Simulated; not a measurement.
# V_N (+1) in a 54-atom cell of AlN (F-43m)

Wanted: the geometry of V_N at charge +1 in AlN (F-43m), and the states that it brings. We take a cell of 54 host atoms with 1 N taken out.

Calculated with an electronic-structure code; plane-wave PAW DFT, r2SCAN; relaxation and single points of a defect supercell at fixed charge in a uniform background.

## 1. Set-up

The cell holds 53 atoms: 27 Al and 26 N. Cell: a = 8.991 Å, b = 8.991 Å, c = 8.991 Å, α = 60.0°, β = 60.0°, γ = 60.0°. It derives from AlN (space group F-43m). Nearest the centre at fractional (0.417, 0.417, 0.417): Al32 at 1.84 Å, Al28 at 1.84 Å, Al27 at 1.84 Å, Al44 at 1.84 Å, N24 at 3.00 Å, N16 at 3.00 Å, N10 at 3.00 Å, N12 at 3.00 Å. The cell carries charge +1.

Coordinates:

```xyz
53
Lattice="0.0000 6.3576 6.3576 6.3576 0.0000 6.3576 6.3576 6.3576 0.0000" Properties=species:S:1:pos:R:3 pbc="T T T"
Al    0.0000    0.0000    0.0000
N     1.0596    1.0596    1.0596
Al    2.1192    2.1192    0.0000
N     3.1788    3.1788    1.0596
Al    4.2384    4.2384    0.0000
N     5.2980    5.2980    1.0596
Al    2.1192    0.0000    2.1192
N     3.1788    1.0596    3.1788
Al    4.2384    2.1192    2.1192
N     5.2980    3.1788    3.1788
Al    6.3576    4.2384    2.1192
N     7.4172    5.2980    3.1788
Al    4.2384    0.0000    4.2384
N     5.2980    1.0596    5.2980
Al    6.3576    2.1192    4.2384
N     7.4172    3.1788    5.2980
Al    8.4768    4.2384    4.2384
N     9.5363    5.2980    5.2980
Al    0.0000    2.1192    2.1192
N     1.0596    3.1788    3.1788
Al    2.1192    4.2384    2.1192
N     3.1788    5.2980    3.1788
Al    4.2384    6.3576    2.1192
N     5.2980    7.4172    3.1788
Al    2.1192    2.1192    4.2384
N     3.1788    3.1788    5.2980
Al    4.2384    4.2384    4.2384
Al    6.3576    6.3576    4.2384
N     7.4172    7.4172    5.2980
Al    4.2384    2.1192    6.3576
N     5.2980    3.1788    7.4172
Al    6.3576    4.2384    6.3576
N     7.4172    5.2980    7.4172
Al    8.4768    6.3576    6.3576
N     9.5363    7.4172    7.4172
Al    0.0000    4.2384    4.2384
N     1.0596    5.2980    5.2980
Al    2.1192    6.3576    4.2384
N     3.1788    7.4172    5.2980
Al    4.2384    8.4768    4.2384
N     5.2980    9.5363    5.2980
Al    2.1192    4.2384    6.3576
N     3.1788    5.2980    7.4172
Al    4.2384    6.3576    6.3576
N     5.2980    7.4172    7.4172
Al    6.3576    8.4768    6.3576
N     7.4172    9.5363    7.4172
Al    4.2384    4.2384    8.4768
N     5.2980    5.2980    9.5363
Al    6.3576    6.3576    8.4768
N     7.4172    7.4172    9.5363
Al    8.4768    8.4768    8.4768
N     9.5363    9.5363    9.5363
```

Known beforehand: the electronic dielectric constant, 4.64, and the static one, 8.51, computed on the host (DFPT, PBEsol, on the r2SCAN cell), and a cell off the functional's own equilibrium shifts the ionic part.

The relaxed host is scaled by −3.0 % along all axes; the dielectric constants are those of the unstrained host.

The cell's shortest repeat is 9.0 Å.

## 2. Relaxation, r2SCAN

Random displacements of about 0.05 Å break the site symmetry at the start, so that the relaxation can reach a distorted minimum if there is one. Forces are taken at one point at (¼, ¼, ¼). The cell holds 1 electron fewer than the neutral one, with a uniform background that keeps it neutral on the whole.

qp1.relax/input.yaml

```yaml
crystal:
  lattice:
    - [0.0, 2.11918806, 2.11918806]
    - [2.11918806, 0.0, 2.11918806]
    - [2.11918806, 2.11918806, 0.0]
  atoms:
    - { symbol: Al, position: [0.0, 0.0, 0.0] }
    - { symbol: "N", position: [0.25, 0.25, 0.25] }
  supercell: [3, 3, 3]
  defects: [{ vacancy: 27 }]
total_charge: 1
basis:
  ecutwfc: 500
  xc_grid: 2
hamiltonian:
  xc: r2scan
  pseudopotentials: { kind: paw, paw: { folder: soft_1 } }
kpoints:
  mp_grid: { grid: [1, 1, 1], shift: [0.25, 0.25, 0.25] }
scf:
  occupations: { method: fixed }
  max_iter: 100
output:
  forces: true
  charged_corrections: { epsilon: 4.64, static_epsilon: 8.51 }
relax:
  f_tol: 0.02
  max_steps: 80
  random_displacement: { amplitude: 0.05, seed: 7204 }
checkpoint:
  write: "../qp1.relax.run"
  compress: false
  write_wavefunctions: true
  write_every: 100000
```

Launch:

```console
$ dft run input.yaml --threads 4 --pin off --max-ram 7536MiB --backend cpu --events-out ev --progress --plain --runs-dir out
```

Numbers of over 12 decimals in the logs are rounded to 6 here.

Log:

```text
[... repeated set-up lines and file paths are left out, and long positions are rounded to six places ...]
Engine: dft, aarch64-unknown-linux-gnu
Pseudopotentials: kind: paw
Pseudopotential: Al, paw, valence charge 3, recommended cutoff 500 eV (meta_gga), soft_1/Al.paw
Pseudopotential: N, paw, valence charge 5, recommended cutoff 500 eV (meta_gga), soft_1/N.paw
Functional definition: r2SCAN
  parameter k0 = 0.174
  parameter k1 = 0.065
  parameter a1 = 4.9479
  exchange = r2scan_x(k0 = k0, k1 = k1, a1 = a1)
  correlation = r2scan_c
Crystal: 53 atoms, lattice volume = 513.928 Å³
Basis set: ecut = 500 eV, 13107 PW (Γ), exchange–correlation on 144×144×144 points (8 copies of the dense FFT grid, shifted against one another)
Bands: 158, of which v1, the nominal top of the filled ones, is band 105 counted from 1 (104 counted from 0)
Symmetry: 1 space group operations
k-points: 1
Non-local potential: Al, projectors of the file, l = 0: 2, l = 1: 2, l = 2: 1
Non-local potential: N, projectors of the file, l = 0: 2, l = 1: 2, l = 2: 1
PAW form: soft (Blöchl's): semilocal exchange-correlation on the pseudo side does not see the compensation charge
PAW frozen core: Al, regenerated for the run's functional (the file was generated under x = pbe(κ = 0.804, μ = 0.219515), c = pbe(β = 0.066725))
PAW frozen core: N, regenerated for the run's functional (the file was generated under x = pbe(κ = 0.804, μ = 0.219515), c = pbe(β = 0.066725))
PAW one-centre angular grid: Al, 302 points (default); XC on 160 Gauss nodes
PAW one-centre angular grid: N, 302 points (default); XC on 160 Gauss nodes
Initial density: superposition of atomic densities (chi_scale 0.1, normalization cell, long waves kept (reshape's long-wave potential 0.18 eV rms))
Initial wavefunctions: pseudopotential atomic-orbital guess
Functional: x = r2scan, c = r2scan; τ floored in thin density (d = 2e-4 eV/Å³)
SCF iter   1: F=—  HF=-24716.525788 eV  |F-HF|=—  |Δ(HF+E_count)|=         —  Δρ=1.55e-1  dr2=1.47e2  dr2_τ=1.75e1  ethr=3.10e-3  ⟨swp⟩=4.0  Hψ=512  notcnv=0  defer=50
preconditioner: auto → Resta (q_TF=auto, 2.350 Å⁻¹)  ε∞=3.2  [insulator: Δε(μ)=4.497 eV  Ē_g=15.990 eV  n_scr=112 (ndim 8)  ℏωp=23.7 eV  f_vac=0.000  ε∞_Penn≈3.2]
SCF iter   2: F=—  HF=-24678.635795 eV  |F-HF|=—  |Δ(HF+E_count)|=    3.79e1  Δρ=5.05e-2  dr2=9.37e0  dr2_τ=3.12e0  ethr=3.10e-3  ⟨swp⟩=3.0  Hψ=322  notcnv=0  defer=49
SCF iter   3: F=—  HF=-24680.847503 eV  |F-HF|=—  |Δ(HF+E_count)|=    2.21e0  Δρ=2.56e-2  dr2=2.03e0  dr2_τ=1.21e-1  ethr=3.10e-3  ⟨swp⟩=3.0  Hψ=263  notcnv=0  defer=50
SCF iter   4: F=—  HF=-24681.174155 eV  |F-HF|=—  |Δ(HF+E_count)|=   3.27e-1  Δρ=2.63e-3  dr2=2.79e-2  dr2_τ=4.15e-3  ethr=9.65e-4  ⟨swp⟩=3.0  Hψ=219  notcnv=0  defer=50
SCF iter   5: F=—  HF=-24681.175881 eV  |F-HF|=—  |Δ(HF+E_count)|=   1.73e-3  Δρ=1.08e-3  dr2=5.51e-3  dr2_τ=9.43e-4  ethr=1.33e-5  ⟨swp⟩=3.0  Hψ=219  notcnv=0  defer=51
SCF iter   6: F=—  HF=-24681.175977 eV  |F-HF|=—  |Δ(HF+E_count)|=   9.55e-5  Δρ=2.54e-4  dr2=3.40e-4  dr2_τ=2.45e-5  ethr=2.62e-6  ⟨swp⟩=2.0  Hψ=239  notcnv=0  defer=51
SCF iter   7: F=—  HF=-24681.176112 eV  |F-HF|=—  |Δ(HF+E_count)|=   1.35e-4  Δρ=6.54e-5  dr2=1.98e-5  dr2_τ=2.68e-6  ethr=1.62e-7  ⟨swp⟩=2.0  Hψ=218  notcnv=0  defer=51
SCF iter   8: F=-24681.176114 eV  HF=-24681.176115 eV  |F-HF|=1.71e-6  |Δ(HF+E_count)|=   3.44e-6  Δρ=2.81e-5  dr2=3.93e-6  dr2_τ=5.31e-7  ethr=4.76e-9  ⟨swp⟩=4.0  Hψ=427  notcnv=0
SCF 1 converged in 8 iterations: F = -24681.176114 eV  dr2 = 3.93e-6
  greatest PAW one-centre occupation: 0.808 electrons in one spin orbital (limit 2), on the N atom at site 30 (counted from 0), in its partial waves of l = 0
relax step   1: F+E_penalty+E_count = -24681.17611357 eV  Δ(F+E_penalty+E_count) = +0.000e0 eV  max|allowed force component| = 2.296e0 eV/Å  Δτ_max = 0.0000 Å  (8 SCF iters, dr2 threshold 1.00e-5 eV, accepted)
[... the SCF cycles and remarks between the steps are left out from here to the last step ...]
relax step   2: F+E_penalty+E_count = -24682.63642218 eV  Δ(F+E_penalty+E_count) = -1.460e0 eV  max|allowed force component| = 1.424e0 eV/Å  Δτ_max = 0.0751 Å  (5 SCF iters, dr2 threshold 1.00e-4 eV, accepted)
relax step   3: F+E_penalty+E_count = -24683.23485271 eV  Δ(F+E_penalty+E_count) = -5.984e-1 eV  max|allowed force component| = 7.361e-2 eV/Å  Δτ_max = 0.0477 Å  (5 SCF iters, dr2 threshold 1.00e-4 eV, accepted)
relax step   4: F+E_penalty+E_count = -24683.22438351 eV  Δ(F+E_penalty+E_count) = +1.047e-2 eV  max|allowed force component| = 1.498e-1 eV/Å  Δτ_max = 0.0086 Å  (6 SCF iters, rejected (line search))
SCF iter   1: F=—  HF=-24683.237267 eV  |F-HF|=—  |Δ(HF+E_count)|=         —  Δρ=8.74e-4  dr2=3.88e-3  dr2_τ=9.12e-3  ethr=1.74e-5  ⟨swp⟩=5.0  Hψ=316  notcnv=0  defer=51
SCF iter   2: F=—  HF=-24683.236323 eV  |F-HF|=—  |Δ(HF+E_count)|=   9.44e-4  Δρ=4.59e-4  dr2=1.12e-3  dr2_τ=1.13e-5  ethr=1.85e-6  ⟨swp⟩=1.0  Hψ=166  notcnv=0  defer=50
SCF iter   3: F=—  HF=-24683.235944 eV  |F-HF|=—  |Δ(HF+E_count)|=   3.78e-4  Δρ=7.24e-5  dr2=1.35e-5  dr2_τ=1.44e-6  ethr=5.32e-7  ⟨swp⟩=2.0  Hψ=205  notcnv=0  defer=47
SCF iter   4: F=—  HF=-24683.236261 eV  |F-HF|=—  |Δ(HF+E_count)|=   3.16e-4  Δρ=2.46e-5  dr2=2.96e-6  dr2_τ=3.95e-7  ethr=6.41e-9  ⟨swp⟩=2.0  Hψ=216  notcnv=0  defer=47
SCF iter   5: F=—  HF=-24683.236261 eV  |F-HF|=—  |Δ(HF+E_count)|=   2.45e-7  Δρ=7.44e-6  dr2=3.13e-7  dr2_τ=3.85e-8  ethr=1.41e-9  ⟨swp⟩=2.0  Hψ=214  notcnv=0  defer=47
SCF iter   6: F=-24683.236261 eV  HF=-24683.236261 eV  |F-HF|=1.45e-9  |Δ(HF+E_count)|=   5.90e-8  Δρ=1.22e-6  dr2=5.73e-9  dr2_τ=6.00e-10  ethr=4.76e-11  ⟨swp⟩=3.0  Hψ=372  notcnv=0
SCF 5 converged in 6 iterations: F = -24683.236261 eV  dr2 = 5.73e-9
relax step   5: F+E_penalty+E_count = -24683.23626051 eV  Δ(F+E_penalty+E_count) = -1.408e-3 eV  max|allowed force component| = 1.428e-2 eV/Å  Δτ_max = 0.0042 Å  (6 SCF iters, accepted)
NSCF: frozen V_eff on 1 k-points
the band table was solved once a step of the walk had ended and its energy, with any forces and stress, was formed, with the checks that follow a solve (939 applications of the Hamiltonian). They found nothing against the state; [...]
iter 1 solved again at ethr=2.69e-12 eV; its pass at ethr=3.10e-3 eV (dr2=5.64e-9 eV) is discarded
SCF iter   1: F=—  HF=-24683.236261 eV  |F-HF|=—  |Δ(HF+E_count)|=         —  Δρ=1.22e-6  dr2=5.74e-9  dr2_τ=5.98e-10  ethr=2.69e-12  ⟨swp⟩=1.0  Hψ=440  notcnv=0
SCF iter   2: F=-24683.236261 eV  HF=-24683.236261 eV  |F-HF|=1.07e-9  |Δ(HF+E_count)|=   1.50e-9  Δρ=6.58e-7  dr2=1.69e-9  dr2_τ=8.19e-11  ethr=2.69e-12  ⟨swp⟩=2.0  Hψ=267  notcnv=0
SCF 6 converged in 2 iterations: F = -24683.236261 eV  dr2 = 1.69e-9
NSCF: frozen V_eff on 1 k-points
the band table was solved once a step of the walk had ended and its energy, with any forces and stress, was formed, with the checks that follow a solve (630 applications of the Hamiltonian). They found nothing against the state; [...]
SCF converged after 2 iterations
Free energy (F): -24683.236261 eV
Harris-Foulkes:  -24683.236261 eV  (|F-HF|=1.07e-9)
Internal energy: -24683.236261 eV  (E = F + TS)
E sigma→0 (E₀):  -24683.236261 eV
Fermi energy:    7.562324 eV
--- Per-component energies (eV) ---
  E_band       = 457.061873
  E_kinetic    = 4219.929526
  E_local      = -5483.423723  (includes V_loc(G=0)·N_el)
  E_nonlocal   = 1162.764855
  E_hartree    = 2088.562363
  E_xc         = -2559.427771
  E_vxc        = -3121.802959  (∫ρ·V_xc dr)
  E_paw        = -16221.581745  (= ΣΔE_a)
  E_vpaw       = -661.988280  (= ΣTr[D̂ρ^β])
  E_aug_tail   = -0.000066  (compensation charges beyond the density's cutoff)
  E_vtau       = 164.457910  (kinetic-family band-sum trace: ∫τ·v_τ [+ j·A + Jᵃ·Aᵃ] dr)
  E_ewald      = -7887.668096
  E_core_change = -2.391603  (= ΣΔE_core)
  E_smearing   = -0.000000  (= −TS)
  E_closure    = 0.000000  (closes the sum)
  E_deformation_potential = 18.630227  (in the stress; not in F)
  Σ components = -24683.236261   (vs F -24683.236261, Δ=0.00e0)
--- Forces (eV/Å), atoms counted from 1 ---
  atom   1  Al     0.00153045    -0.00177483    -0.00725147
  atom   2  N     -0.00228019     0.00074598     0.00320627
  [... 7 atoms left out ...]
  atom  10  N     -0.00437838    -0.00438867     0.00052666
  [... 11 atoms left out ...]
  atom  22  N     -0.00502025     0.00053463    -0.00686325
  [... 3 atoms left out ...]
  atom  26  N      0.00287710    -0.00588816    -0.00355552
  atom  27  Al     0.01409301     0.00907014     0.00731959
  atom  28  Al     0.00677250    -0.00194455    -0.00291393
  [... 2 atoms left out ...]
  atom  31  N     -0.00230397    -0.00204821     0.00090457
  atom  32  Al     0.01118631    -0.00664209     0.00606539
  [... 6 atoms left out ...]
  atom  39  N     -0.00567577     0.00227500     0.00152109
  [... 3 atoms left out ...]
  atom  43  N      0.00290288    -0.00326250    -0.00362502
  atom  44  Al     0.00382589    -0.00511297    -0.00011885
  [... 9 atoms left out ...]
  max |Σ_I F_I| component: 1.21e-2 eV/Å
--- Charged-cell corrections in eV (Makov–Payne, q = +1.000 e, ε = 8.510) ---
  F (periodic)     = -24683.236261  (uncorrected; the corrections below are reported, never added to it)
  E_corr1          = +0.305069  (monopole, q²α_M/2εL)
  F Makov-Payne    = -24682.931192  (F + E_corr1; no measured alignment; for a localised charge, not one spread in a band: unchecked)
  no potential alignment in this run, which stands beside a crystal: run the host's input off dft write-host-input, and read the two finished runs by dft place-levels (neither reads a slab, a wire or a sheet, whose cell leaves a vacuum)
--- Band table (eV) ---
  k-point 0: bands = ["-8.5210", "-7.7146", "-7.3007", "-7.3003", [... 150 left out ...] "19.4491", "19.4497", "19.9671", "19.9686"]
--- Relaxed structure (5 steps of the walk, 4 accepted, 0 SCFs on fresh bases) ---
  F+E_penalty+E_count = -24683.23626051 eV   max|allowed force component| = 1.428e-2 eV/Å
  atoms:
    - { symbol: Al, position: [0.000238, 7.931445400693862e-5, -0.000252] }
    - { symbol: N, position: [0.083848, 0.083638, 0.083521] }
    [... 7 atoms left out ...]
    - { symbol: N, position: [0.085113, 0.417487, 0.417133] }
    [... 11 atoms left out ...]
    - { symbol: N, position: [0.417512, 0.085150, 0.417104] }
    [... 3 atoms left out ...]
    - { symbol: N, position: [0.417614, 0.417458, 0.084659] }
    - { symbol: Al, position: [0.332980, 0.332966, 0.332495] }
    - { symbol: Al, position: [0.333032, 0.332921, 0.668707] }
    [... 2 atoms left out ...]
    - { symbol: N, position: [0.417775, 0.748190, 0.084430] }
    - { symbol: Al, position: [0.333071, 0.668783, 0.332786] }
    [... 6 atoms left out ...]
    - { symbol: N, position: [0.748308, 0.084629, 0.417475] }
    [... 3 atoms left out ...]
    - { symbol: N, position: [0.748505, 0.417646, 0.084278] }
    - { symbol: Al, position: [0.669254, 0.332909, 0.332607] }
    [... 9 atoms left out ...]
```

Wall time 35 s (4 threads of Arm Neoverse V2, shared host); peak memory 1.1 GiB.

Relaxation path:

| step | energy less that of the first step (eV) | largest force component (eV/Å) |
| --- | --- | --- |
| 1 | 0.0000 | 2.2961 |
| 2 | -1.4603 | 1.4239 |
| 3 | -2.0587 | 0.0736 |
| 4 | -2.0483 | 0.1498 |
| 5 | -2.0601 | 0.0143 |

Relaxation step 4 was tried and not accepted.

The atoms that moved most (Å, from the sites as typed, ahead of the random displacement, the mean shift of all atoms taken out):

```csv
atom,dx,dy,dz,length
N22,0.012,0.005,0.012,0.018
N10,0.006,0.011,0.012,0.018
N26,0.011,0.012,0.006,0.017
Al27,-0.010,-0.010,-0.009,0.017
Al44,-0.010,0.009,0.009,0.016
N31,-0.007,0.011,-0.009,0.016
N39,0.011,-0.008,-0.007,0.016
N16,-0.008,0.010,-0.007,0.015
```

The largest force component ends at 0.0143 eV/Å, within the tolerance of 0.02 eV/Å. The energy fell by 2.06 eV, counted from the randomly displaced start.

The atoms nearest to the centre after the run:

| atom | distance (Å) |
| --- | --- |
| Al27 | 1.847 |
| Al28 | 1.850 |
| Al32 | 1.851 |
| Al44 | 1.854 |
| N22 | 2.975 |
| N10 | 2.975 |
| N26 | 2.977 |
| N12 | 2.982 |
| N24 | 2.983 |
| N16 | 2.983 |
| N39 | 2.984 |
| N31 | 2.984 |
| N43 | 2.986 |
| N29 | 2.989 |
| N33 | 2.990 |
| N45 | 2.991 |

[end of part 1 of 2]

[Logs are printed without paths, hosts, clocks, repeated set-up lines and the standing remarks that a program may print on its own settings, such as how far it seeks lower states.]

[Hosts, paths, dates, database ids (printed as entryN), source tags and the programs' standing remarks are cut or masked in the printed files.]

[A defect's name tells the site on which it was built; relaxed atoms can leave that site.]

[For some hosts the program warned that the k-mesh of the response run may be too coarse for force constants and the static dielectric constant; such warnings are not shown here.]
